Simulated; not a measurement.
## Mg_i (void) (+1) in a 54-atom cell of GaN (F-43m)

One charge state (+1) of a interstitial in GaN (F-43m), run in a cell of 54 host atoms with 1 Mg put in.

Main program and level: unnamed code; plane-wave PAW DFT, r2SCAN; relaxation and single points of a defect supercell at fixed charge in a uniform background.

## Step 1: Starting point

The cell holds 55 atoms: 27 Ga, 27 N and 1 Mg. Its edges and angles: a = 9.542 Å, b = 9.542 Å, c = 9.542 Å, α = 60.0°, β = 60.0°, γ = 60.0°. It derives from GaN (space group F-43m). Nearest the centre at fractional (0.250, 0.250, 0.917): Mg55 at 0.00 Å, Ga25 at 1.95 Å, Ga7 at 1.95 Å, Ga19 at 1.95 Å, Ga29 at 1.95 Å, N20 at 2.25 Å, N8 at 2.25 Å, N2 at 2.25 Å. The cell carries charge +1.

Structure file:

```xyz
55
Lattice="0.0000 6.7473 6.7473 6.7473 0.0000 6.7473 6.7473 6.7473 0.0000" Properties=species:S:1:pos:R:3 pbc="T T T"
Ga    0.0000    0.0000    0.0000
N     1.1245    1.1245    1.1245
Ga    2.2491    2.2491    0.0000
N     3.3736    3.3736    1.1245
Ga    4.4982    4.4982    0.0000
N     5.6227    5.6227    1.1245
Ga    2.2491    0.0000    2.2491
N     3.3736    1.1245    3.3736
Ga    4.4982    2.2491    2.2491
N     5.6227    3.3736    3.3736
Ga    6.7473    4.4982    2.2491
N     7.8718    5.6227    3.3736
Ga    4.4982    0.0000    4.4982
N     5.6227    1.1245    5.6227
Ga    6.7473    2.2491    4.4982
N     7.8718    3.3736    5.6227
Ga    8.9964    4.4982    4.4982
N    10.1209    5.6227    5.6227
Ga    0.0000    2.2491    2.2491
N     1.1245    3.3736    3.3736
Ga    2.2491    4.4982    2.2491
N     3.3736    5.6227    3.3736
Ga    4.4982    6.7473    2.2491
N     5.6227    7.8718    3.3736
Ga    2.2491    2.2491    4.4982
N     3.3736    3.3736    5.6227
Ga    4.4982    4.4982    4.4982
N     5.6227    5.6227    5.6227
Ga    6.7473    6.7473    4.4982
N     7.8718    7.8718    5.6227
Ga    4.4982    2.2491    6.7473
N     5.6227    3.3736    7.8718
Ga    6.7473    4.4982    6.7473
N     7.8718    5.6227    7.8718
Ga    8.9964    6.7473    6.7473
N    10.1209    7.8718    7.8718
Ga    0.0000    4.4982    4.4982
N     1.1245    5.6227    5.6227
Ga    2.2491    6.7473    4.4982
N     3.3736    7.8718    5.6227
Ga    4.4982    8.9964    4.4982
N     5.6227   10.1209    5.6227
Ga    2.2491    4.4982    6.7473
N     3.3736    5.6227    7.8718
Ga    4.4982    6.7473    6.7473
N     5.6227    7.8718    7.8718
Ga    6.7473    8.9964    6.7473
N     7.8718   10.1209    7.8718
Ga    4.4982    4.4982    8.9964
N     5.6227    5.6227   10.1209
Ga    6.7473    6.7473    8.9964
N     7.8718    7.8718   10.1209
Ga    8.9964    8.9964    8.9964
N    10.1209   10.1209   10.1209
Mg    7.8718    7.8718    3.3736
```

The host's dielectric constants go in as inputs: 6.00 for the electrons alone, 10.56 with the ions, computed on the host (DFPT, PBEsol, on the r2SCAN cell), and a cell off the functional's own equilibrium shifts the ionic part.

The cell's shortest repeat is 9.5 Å.

The total moment is held at 1 μB.

## Step 2: Relaxing the atoms, r2SCAN

Each atom starts 0.05 Å or so off its site in a random direction: a symmetric start keeps its symmetry, and would miss off-centre moves and Jahn–Teller distortions. Forces are taken on a 2×2×2 shifted mesh. The cell holds 1 electron fewer than the neutral one, with a uniform background that keeps it neutral on the whole. The electron count is odd, so at least one spin is unpaired; this run locks the moment at 1 μB.

File qp1_M1.relax/input.yaml:

```yaml
crystal:
  lattice:
    - [0.0, 2.24909694, 2.24909694]
    - [2.24909694, 0.0, 2.24909694]
    - [2.24909694, 2.24909694, 0.0]
  atoms:
    - { symbol: Ga, position: [0.0, 0.0, 0.0] }
    - { symbol: "N", position: [0.25, 0.25, 0.25] }
  supercell: [3, 3, 3]
  defects: [{ interstitial: { symbol: Mg, position: [0.25, 0.25, 0.916667] } }]
total_charge: 1
basis:
  ecutwfc: 500
  xc_grid: 2
hamiltonian:
  xc: r2scan
  pseudopotentials: { kind: paw, paw: { folder: soft_1 } }
kpoints:
  mp_grid: { grid: [2, 2, 2], shift: [0.5, 0.5, 0.5] }
magnetization:
  spin_polarized: true
  initial_magnetization: 1
  spin_locking: { lock_magnetization: hard }
scf:
  occupations: { method: fixed }
  max_iter: 100
output:
  forces: true
  charged_corrections: { epsilon: 6.0, static_epsilon: 10.56 }
relax:
  f_tol: 0.02
  max_steps: 80
  random_displacement: { amplitude: 0.05, seed: 6539 }
checkpoint:
  write: "../qp1_M1.relax.run"
  compress: false
  write_wavefunctions: true
  write_every: 100000
```

Command:

```sh
$ dft run input.yaml --threads 4 --pin off --max-ram 15073MiB --backend cpu --events-out ev --progress --plain --runs-dir out
```

Numbers of over 12 decimals in the logs are rounded to 6 here.

What it wrote:

```text
[... repeated set-up lines and file paths are left out, and long positions are rounded to six places ...]
Warning: This run holds its total moment fixed (magnetization.spin_locking.lock_magnetization: hard) and mixes its density by anderson or broyden (scf.mixing.algorithm, typed or taken by auto). [...]
Engine: dft, x86_64-unknown-linux-gnu
Pseudopotentials: kind: paw
Pseudopotential: Ga, paw, valence charge 13, recommended cutoff 500 eV (meta_gga), soft_1/Ga.paw
Pseudopotential: N, paw, valence charge 5, recommended cutoff 500 eV (meta_gga), soft_1/N.paw
Pseudopotential: Mg, paw, valence charge 10, recommended cutoff 500 eV (meta_gga), soft_1/Mg.paw
Functional definition: r2SCAN
  parameter k0 = 0.174
  parameter k1 = 0.065
  parameter a1 = 4.9479
  exchange = r2scan_x(k0 = k0, k1 = k1, a1 = a1)
  correlation = r2scan_c
Crystal: 55 atoms, lattice volume = 614.353 Å³
Basis set: ecut = 500 eV, 15593 PW (Γ), exchange–correlation on 144×144×144 points (8 copies of the dense FFT grid, shifted against one another)
Bands: 303, of which v1, the nominal top of the filled ones, is band 248 counted from 1 (247 counted from 0)
Symmetry: 1 space group operations
k-points: 4 of 8 (time reversal used)
Non-local potential: Ga, projectors of the file, l = 0: 2, l = 1: 2, l = 2: 3, l = 3: 1
Non-local potential: N, projectors of the file, l = 0: 2, l = 1: 2, l = 2: 1
Non-local potential: Mg, projectors of the file, l = 0: 3, l = 1: 2, l = 2: 1
PAW form: soft (Blöchl's): semilocal exchange-correlation on the pseudo side does not see the compensation charge
PAW frozen core: Ga, regenerated for the run's functional (the file was generated under x = pbe(κ = 0.804, μ = 0.219515), c = pbe(β = 0.066725))
PAW frozen core: N, regenerated for the run's functional (the file was generated under x = pbe(κ = 0.804, μ = 0.219515), c = pbe(β = 0.066725))
PAW frozen core: Mg, regenerated for the run's functional (the file was generated under x = pbe(κ = 0.804, μ = 0.219515), c = pbe(β = 0.066725))
PAW one-centre angular grid: Ga, 590 points (default); XC on 160 Gauss nodes
PAW one-centre angular grid: N, 302 points (default); XC on 160 Gauss nodes
PAW one-centre angular grid: Mg, 302 points (default); XC on 224 Gauss nodes
Initial density: superposition of atomic densities (chi_scale 0.1, normalization cell, long waves kept (reshape's long-wave potential 0.23 eV rms))
Starting moments: Σ|m| = 1 μB on 55 of 55 sites
Initial wavefunctions: pseudopotential atomic-orbital guess
Functional: x = r2scan, c = r2scan; τ floored in thin density (d = 2e-4 eV/Å³)
SCF iter   1: F=—  HF=-114701.172054 eV  |F-HF|=—  |Δ(HF+E_count)|=         —  Δρ=6.07e-2 (↑5.86e-2 ↓6.07e-2)  dr2=7.00e1  dr2_τ=1.87e0  dr2_m=5.20e-2  M=1.000 μB ∫|m|=1.019 μB  β_m=1.20  ethr=3.10e-3  ⟨swp⟩=5.0  Hψ=6916  notcnv=0  defer=414
preconditioner: auto → Resta (q_TF=auto, 2.632 Å⁻¹)  ε∞=4.4  [insulator: Δε(μ)=0.742 eV  Ē_g=17.997 eV  n_scr=168 (ndim 8)  ℏωp=33.1 eV  f_vac=0.000  ε∞_Penn≈4.4]
spin=Collinear: Resta preconditioning applied to the charge; magnetization (m = ρ↑ − ρ↓) channel mixes plain (no charge-response kernel on spin).
SCF iter   2: F=—  HF=-114689.121651 eV  |F-HF|=—  |Δ(HF+E_count)|=    1.21e1  Δρ=3.83e-2 (↑3.83e-2 ↓3.79e-2)  dr2=2.62e1  dr2_τ=9.30e-2  dr2_m=1.23e-3  M=1.000 μB ∫|m|=1.095 μB  β_m=1.20  ethr=3.10e-3  ⟨swp⟩=2.1  Hψ=4126  notcnv=0  defer=409  κ⁻¹=1.0e0(r=1)
SCF iter   3: F=—  HF=-114686.426102 eV  |F-HF|=—  |Δ(HF+E_count)|=    2.70e0  Δρ=1.68e-2 (↑1.63e-2 ↓1.68e-2)  dr2=3.97e0  dr2_τ=2.27e-2  dr2_m=2.92e-3  M=1.000 μB ∫|m|=1.107 μB  β_m=1.20  ethr=3.10e-3  ⟨swp⟩=2.4  Hψ=3960  notcnv=0  defer=422  κ⁻¹=7.7e-2(r=2)
SCF iter   4: F=—  HF=-114686.276219 eV  |F-HF|=—  |Δ(HF+E_count)|=   1.50e-1  Δρ=9.04e-3 (↑9.04e-3 ↓8.84e-3)  dr2=1.15e0  dr2_τ=1.11e-2  dr2_m=3.86e-4  M=1.000 μB ∫|m|=1.093 μB  β_m=1.20  ethr=8.01e-4  ⟨swp⟩=2.0  Hψ=2686  notcnv=0  defer=420  κ⁻¹=1.0e-2(r=3)
SCF iter   5: F=—  HF=-114686.210285 eV  |F-HF|=—  |Δ(HF+E_count)|=   6.59e-2  Δρ=2.30e-3 (↑2.30e-3 ↓2.11e-3)  dr2=8.89e-2  dr2_τ=4.50e-4  dr2_m=8.58e-4  M=1.000 μB ∫|m|=1.084 μB  β_m=1.20  ethr=2.32e-4  ⟨swp⟩=2.0  Hψ=3019  notcnv=0  defer=425  κ⁻¹=3.8e-4(r=4)
SCF iter   6: F=—  HF=-114686.245407 eV  |F-HF|=—  |Δ(HF+E_count)|=   3.51e-2  Δρ=1.77e-3 (↑1.49e-3 ↓1.77e-3)  dr2=3.06e-2  dr2_τ=1.72e-4  dr2_m=2.97e-4  M=1.000 μB ∫|m|=1.096 μB  β_m=1.20  ethr=1.80e-5  ⟨swp⟩=2.5  Hψ=3995  notcnv=0  defer=428  κ⁻¹=2.4e-4(r=5)
SCF iter   7: F=—  HF=-114686.262799 eV  |F-HF|=—  |Δ(HF+E_count)|=   1.74e-2  Δρ=7.68e-4 (↑7.68e-4 ↓6.89e-4)  dr2=5.93e-3  dr2_τ=3.09e-5  dr2_m=1.10e-4  M=1.000 μB ∫|m|=1.095 μB  β_m=1.20  ethr=6.18e-6  ⟨swp⟩=2.9  Hψ=3997  notcnv=0  defer=428  κ⁻¹=8.7e-5(r=6)
SCF iter   8: F=—  HF=-114686.264468 eV  |F-HF|=—  |Δ(HF+E_count)|=   1.67e-3  Δρ=2.17e-4 (↑2.17e-4 ↓2.07e-4)  dr2=8.42e-4  dr2_τ=5.18e-6  dr2_m=1.37e-5  M=1.000 μB ∫|m|=1.091 μB  β_m=1.20  ethr=1.20e-6  ⟨swp⟩=2.0  Hψ=4388  notcnv=0  defer=428  κ⁻¹=1.8e-5(r=7)
SCF iter   9: F=—  HF=-114686.264559 eV  |F-HF|=—  |Δ(HF+E_count)|=   9.12e-5  Δρ=8.28e-5 (↑8.18e-5 ↓8.28e-5)  dr2=8.69e-5  dr2_τ=9.93e-7  dr2_m=3.51e-6  M=1.000 μB ∫|m|=1.091 μB  β_m=1.20  ethr=1.70e-7  ⟨swp⟩=2.0  Hψ=3997  notcnv=0  defer=428  κ⁻¹=3.4e-6(r=8)
SCF iter  10: F=—  HF=-114686.264700 eV  |F-HF|=—  |Δ(HF+E_count)|=   1.40e-4  Δρ=4.59e-5 (↑4.59e-5 ↓4.51e-5)  dr2=1.71e-5  dr2_τ=2.24e-7  dr2_m=1.33e-7  M=1.000 μB ∫|m|=1.092 μB  β_m=1.20  ethr=1.75e-8  ⟨swp⟩=2.0  Hψ=3979  notcnv=0  defer=428  κ⁻¹=6.7e-7(r=8)
SCF iter  11: F=—  HF=-114686.264756 eV  |F-HF|=—  |Δ(HF+E_count)|=   5.67e-5  Δρ=2.73e-5 (↑2.73e-5 ↓2.72e-5)  dr2=6.13e-6  dr2_τ=6.08e-8  dr2_m=9.51e-8  M=1.000 μB ∫|m|=1.092 μB  β_m=1.20  ethr=2.02e-9  ⟨swp⟩=3.0  Hψ=6416  notcnv=0  κ⁻¹=1.0e-6(r=8)
SCF iter  12: F=-114686.264774 eV  HF=-114686.264773 eV  |F-HF|=4.50e-7  |Δ(HF+E_count)|=   1.68e-5  Δρ=1.17e-5 (↑1.14e-5 ↓1.17e-5)  dr2=1.67e-6  dr2_τ=1.33e-8  dr2_m=1.27e-8  M=1.000 μB ∫|m|=1.092 μB  ethr=1.24e-9  ⟨swp⟩=3.0  Hψ=6344  notcnv=0
SCF 1 converged in 12 iterations: F = -114686.264774 eV  dr2 = 1.67e-6
  greatest PAW one-centre occupation: 1.000 electrons in one spin orbital (limit 2), on the Mg atom at site 54 (counted from 0), in its partial waves of l = 0
relax step   1: F+E_penalty+E_count = -114686.26477370 eV  Δ(F+E_penalty+E_count) = +0.000e0 eV  max|allowed force component| = 7.519e0 eV/Å  Δτ_max = 0.0000 Å  (12 SCF iters, dr2 threshold 1.00e-5 eV, accepted)
[... the SCF cycles and remarks between the steps are left out from here to the last step ...]
[...]
SCF iter   1: F=—  HF=-114693.747021 eV  |F-HF|=—  |Δ(HF+E_count)|=         —  Δρ=8.65e-5 (↑8.12e-5 ↓8.65e-5)  dr2=1.01e-4  dr2_τ=1.06e-4  dr2_m=3.07e-7  M=1.000 μB ∫|m|=1.093 μB  β_m=1.20  ethr=2.74e-7  ⟨swp⟩=4.0  Hψ=5461  notcnv=0  defer=427
SCF iter   2: F=—  HF=-114693.747079 eV  |F-HF|=—  |Δ(HF+E_count)|=   5.78e-5  Δρ=6.05e-5 (↑6.05e-5 ↓5.95e-5)  dr2=4.52e-5  dr2_τ=1.17e-7  dr2_m=1.26e-8  M=1.000 μB ∫|m|=1.093 μB  β_m=1.20  ethr=2.04e-8  ⟨swp⟩=2.0  Hψ=4532  notcnv=0  defer=406  κ⁻¹=1.0e0(r=1)
SCF iter   3: F=—  HF=-114693.747044 eV  |F-HF|=—  |Δ(HF+E_count)|=   3.47e-5  Δρ=3.20e-5 (↑3.11e-5 ↓3.20e-5)  dr2=1.25e-5  dr2_τ=4.68e-8  dr2_m=3.53e-9  M=1.000 μB ∫|m|=1.093 μB  β_m=1.20  ethr=9.14e-9  ⟨swp⟩=2.0  Hψ=2429  notcnv=0  defer=406  κ⁻¹=8.4e-2(r=2)
SCF iter   4: F=—  HF=-114693.747044 eV  |F-HF|=—  |Δ(HF+E_count)|=   2.13e-7  Δρ=7.34e-6 (↑7.17e-6 ↓7.34e-6)  dr2=1.10e-6  dr2_τ=7.62e-9  dr2_m=1.63e-9  M=1.000 μB ∫|m|=1.093 μB  β_m=1.20  ethr=2.52e-9  ⟨swp⟩=2.0  Hψ=3823  notcnv=0  defer=406  κ⁻¹=2.8e-3(r=3)
SCF iter   5: F=—  HF=-114693.747044 eV  |F-HF|=—  |Δ(HF+E_count)|=   3.04e-7  Δρ=4.19e-6 (↑4.19e-6 ↓3.92e-6)  dr2=3.40e-7  dr2_τ=1.35e-9  dr2_m=1.17e-9  M=1.000 μB ∫|m|=1.093 μB  β_m=1.20  ethr=2.22e-10  ⟨swp⟩=2.0  Hψ=2662  notcnv=0  defer=406  κ⁻¹=5.3e-4(r=4)
SCF iter   6: F=—  HF=-114693.747044 eV  |F-HF|=—  |Δ(HF+E_count)|=   8.49e-8  Δρ=2.42e-6 (↑1.98e-6 ↓2.42e-6)  dr2=9.23e-8  dr2_τ=3.55e-10  dr2_m=1.23e-9  M=1.000 μB ∫|m|=1.093 μB  β_m=1.20  ethr=2.02e-11  ⟨swp⟩=1.6  Hψ=6530  notcnv=0  κ⁻¹=2.7e-4(r=5)
SCF iter   7: F=-114693.747044 eV  HF=-114693.747044 eV  |F-HF|=6.72e-9  |Δ(HF+E_count)|=   2.85e-9  Δρ=6.08e-7 (↑6.08e-7 ↓5.42e-7)  dr2=5.45e-9  dr2_τ=3.01e-11  dr2_m=1.48e-10  M=1.000 μB ∫|m|=1.093 μB  ethr=1.86e-11  ⟨swp⟩=3.0  Hψ=6408  notcnv=0
SCF 5 converged in 7 iterations: F = -114693.747044 eV  dr2 = 5.45e-9
relax step   5: F+E_penalty+E_count = -114693.74704414 eV  Δ(F+E_penalty+E_count) = -2.128e-4 eV  max|allowed force component| = 3.055e-3 eV/Å  Δτ_max = 0.0018 Å  (7 SCF iters, accepted)
NSCF: frozen V_eff on 4 k-points
the band table was solved once a step of the walk had ended and its energy, with any forces and stress, was formed, with the checks that follow a solve (9465 applications of the Hamiltonian). They found nothing against the state; [...]
iter 1 solved again at ethr=1.10e-12 eV; its pass at ethr=3.10e-3 eV (dr2=5.43e-9 eV) is discarded
SCF iter   1: F=—  HF=-114693.747044 eV  |F-HF|=—  |Δ(HF+E_count)|=         —  Δρ=6.08e-7 (↑6.08e-7 ↓5.42e-7)  dr2=5.44e-9  dr2_τ=3.00e-11  dr2_m=1.48e-10  M=1.000 μB ∫|m|=1.093 μB  β_m=1.20  ethr=1.10e-12  ⟨swp⟩=2.0  Hψ=8681  notcnv=0
SCF iter   2: F=-114693.747044 eV  HF=-114693.747044 eV  |F-HF|=4.05e-9  |Δ(HF+E_count)|=   3.93e-9  Δρ=4.08e-7 (↑4.07e-7 ↓4.08e-7)  dr2=3.12e-9  dr2_τ=1.60e-11  dr2_m=6.35e-12  M=1.000 μB ∫|m|=1.093 μB  ethr=1.10e-12  ⟨swp⟩=2.0  Hψ=4436  notcnv=0
SCF 6 converged in 2 iterations: F = -114693.747044 eV  dr2 = 3.12e-9
NSCF: frozen V_eff on 4 k-points
the band table was solved once a step of the walk had ended and its energy, with any forces and stress, was formed, with the checks that follow a solve (7183 applications of the Hamiltonian). They found nothing against the state; [...]
SCF converged after 2 iterations
Stability not checked: this state was not tested for a lower state beside it, because the mixer in use, unlike msr1, does not test its closes by its own steps (another_mixer; see scf.mixing.algorithm and scf.lower_state_search)
Magnetization: 1.0000 μB (248.0000 up, 247.0000 down)
Absolute magnetization: 1.0494 μB (∫|ρ↑−ρ↓|, with the PAW one-centre terms)
Spin contamination: 0.0004 ħ² per cell (⟨S²⟩ above its minimum at these occupations)
Per-site moments (μB) at R_I (Å): [(0.00224838, 0.799625), (0.022851, 0.819833), (0.0019373, 0.799723), [... 52 left out ...]
Free energy (F): -114693.747044 eV
Harris-Foulkes:  -114693.747044 eV  (|F-HF|=4.05e-9)
Internal energy: -114693.747044 eV  (E = F + TS)
E sigma→0 (E₀):  -114693.747044 eV
Fermi energy:    12.906875 (↑ 13.355950, ↓ 9.667922) eV
--- Per-component energies (eV) ---
  E_band       = -609.886297
  E_kinetic    = 6569.803861
  E_local      = -39334.057718  (includes V_loc(G=0)·N_el)
  E_nonlocal   = -1242.555427
  E_hartree    = 24623.105143
  E_xc         = -3153.929787
  E_vxc        = -3818.045169  (∫ρ·V_xc dr)
  E_paw        = -58108.394423  (= ΣΔE_a)
  E_vpaw       = -12239.806263  (= ΣTr[D̂ρ^β])
  E_aug_tail   = 0.000574  (compensation charges beyond the density's cutoff)
  E_vtau       = 208.562868  (kinetic-family band-sum trace: ∫τ·v_τ [+ j·A + Jᵃ·Aᵃ] dr)
  E_ewald      = -44029.262045
  E_core_change = -18.457222  (= ΣΔE_core)
  E_smearing   = -0.000000  (= −TS)
  E_closure    = -0.000000  (closes the sum)
  E_deformation_potential = 18.482125  (in the stress; not in F)
  Σ components = -114693.747044   (vs F -114693.747044, Δ=0.00e0)
--- Forces (eV/Å), atoms counted from 1 ---
  atom   1  Ga     0.00042298     0.00009538    -0.00017229
  atom   2  N      0.00092809     0.00011633     0.00036479
  [... 4 atoms left out ...]
  atom   7  Ga     0.00139854    -0.00085423    -0.00156229
  atom   8  N      0.00160273     0.00033486     0.00062603
  [... 3 atoms left out ...]
  atom  12  N      0.00047691    -0.00070829     0.00066082
  [... 6 atoms left out ...]
  atom  19  Ga    -0.00246328     0.00306727    -0.00246046
  atom  20  N      0.00093735     0.00182858     0.00095011
  [... 4 atoms left out ...]
  atom  25  Ga    -0.00190904    -0.00175194    -0.00154159
  [... 3 atoms left out ...]
  atom  29  Ga    -0.00099917    -0.00097596     0.00201347
  atom  30  N      0.00052231     0.00020783     0.00237774
  [... 24 atoms left out ...]
  atom  55  Mg     0.00071078    -0.00122578     0.00120132
  max |Σ_I F_I| component: 3.43e-3 eV/Å
--- Charged-cell corrections in eV (Makov–Payne, q = +1.000 e, ε = 10.560) ---
  F (periodic)     = -114693.747044  (uncorrected; the corrections below are reported, never added to it)
  E_corr1          = +0.231646  (monopole, q²α_M/2εL)
  F Makov-Payne    = -114693.515398  (F + E_corr1; no measured alignment; for a localised charge, not one spread in a band: unchecked)
  no potential alignment in this run, which stands beside a crystal: run the host's input off dft write-host-input, and read the two finished runs by dft place-levels (neither reads a slab, a wire or a sheet, whose cell leaves a vacuum)
--- Band table (eV; the first three rows and the last of 8) ---
  k-point 0 ↑: bands = ["-67.8835", "-33.0167", "-33.0161", "-33.0160", [... 295 left out ...] "19.7387", "20.0266", "20.0266", "20.1702"]
  k-point 1 ↑: bands = ["-67.8835", "-33.0167", "-33.0161", "-33.0160", [... 295 left out ...] "19.2989", "19.4466", "19.6155", "19.7972"]
  [... further k-points left out ...]
--- Relaxed structure (5 steps of the walk, 5 accepted, 0 SCFs on fresh bases) ---
  F+E_penalty+E_count = -114693.74704414 eV   max|allowed force component| = 3.055e-3 eV/Å
  atoms:
    - { symbol: Ga, position: [0.000592, -0.000530, -0.001713] }
    - { symbol: N, position: [0.088032, 0.086901, 0.078533] }
    [... 4 atoms left out ...]
    - { symbol: Ga, position: [-0.036267, 0.344723, 0.011757] }
    - { symbol: N, position: [0.088072, 0.411467, 0.078520] }
    [... 3 atoms left out ...]
    - { symbol: N, position: [0.088034, 0.411478, 0.753956] }
    [... 6 atoms left out ...]
    - { symbol: Ga, position: [0.345834, -0.037396, 0.011763] }
    - { symbol: N, position: [0.412591, 0.086939, 0.078518] }
    [... 4 atoms left out ...]
    - { symbol: Ga, position: [0.345915, 0.344794, 0.011850] }
    [... 3 atoms left out ...]
    - { symbol: Ga, position: [0.345837, 0.344709, 0.629650] }
    - { symbol: N, position: [0.412589, 0.411460, 0.754002] }
    [... 24 atoms left out ...]
    - { symbol: Mg, position: [0.250378, 0.249219, 0.916294] }
```

Run time: 7.8 min. Hardware: 4 threads of AMD EPYC 7R13 (Zen 3), shared host; peak memory 6.3 GiB; 30 min of CPU time.

Step by step:

| step | energy less that of the first step (eV) | largest force component (eV/Å) |
| --- | --- | --- |
| 1 | 0.0000 | 7.5187 |
| 2 | -6.2219 | 2.9461 |
| 3 | -7.4656 | 0.1960 |
| 4 | -7.4821 | 0.0339 |
| 5 | -7.4823 | 0.0031 |

The atoms that moved most (Å, from the sites as typed, ahead of the random displacement, the mean shift of all atoms taken out):

| atom | dx | dy | dz | length |
| --- | --- | --- | --- | --- |
| Ga25 | 0.165 | 0.165 | 0.165 | 0.286 |
| Ga19 | -0.165 | 0.164 | -0.165 | 0.285 |
| Ga29 | -0.165 | -0.165 | 0.164 | 0.285 |
| Ga7 | 0.164 | -0.165 | -0.165 | 0.285 |
| N26 | 0.082 | 0.082 | 0.082 | 0.143 |
| N28 | -0.081 | -0.081 | 0.081 | 0.141 |
| N32 | -0.081 | 0.081 | -0.081 | 0.141 |
| N44 | 0.081 | -0.081 | -0.081 | 0.141 |

The largest force component ends at 0.0031 eV/Å, within the tolerance of 0.02 eV/Å. The energy fell by 7.48 eV, counted from the randomly displaced start.

Neighbours of Mg55 at the end:

| atom | distance (Å) |
| --- | --- |
| N20 | 2.189 |
| N30 | 2.189 |
| N8 | 2.189 |
| N2 | 2.191 |
| N24 | 2.191 |
| N12 | 2.191 |
| Ga19 | 2.233 |
| Ga29 | 2.233 |
| Ga7 | 2.233 |
| Ga25 | 2.233 |

(Part 1 of 2 ends here.)

[Logs are printed without paths, hosts, clocks, repeated set-up lines and the standing remarks that a program may print on its own settings, such as how far it seeks lower states.]

[Hosts, paths, dates, database ids (printed as entryN), source tags and the programs' standing remarks are cut or masked in the printed files.]

[A defect's name tells the site on which it was built; relaxed atoms can leave that site.]

[For some hosts the program warned that the k-mesh of the response run may be too coarse for force constants and the static dielectric constant; such warnings are not shown here.]
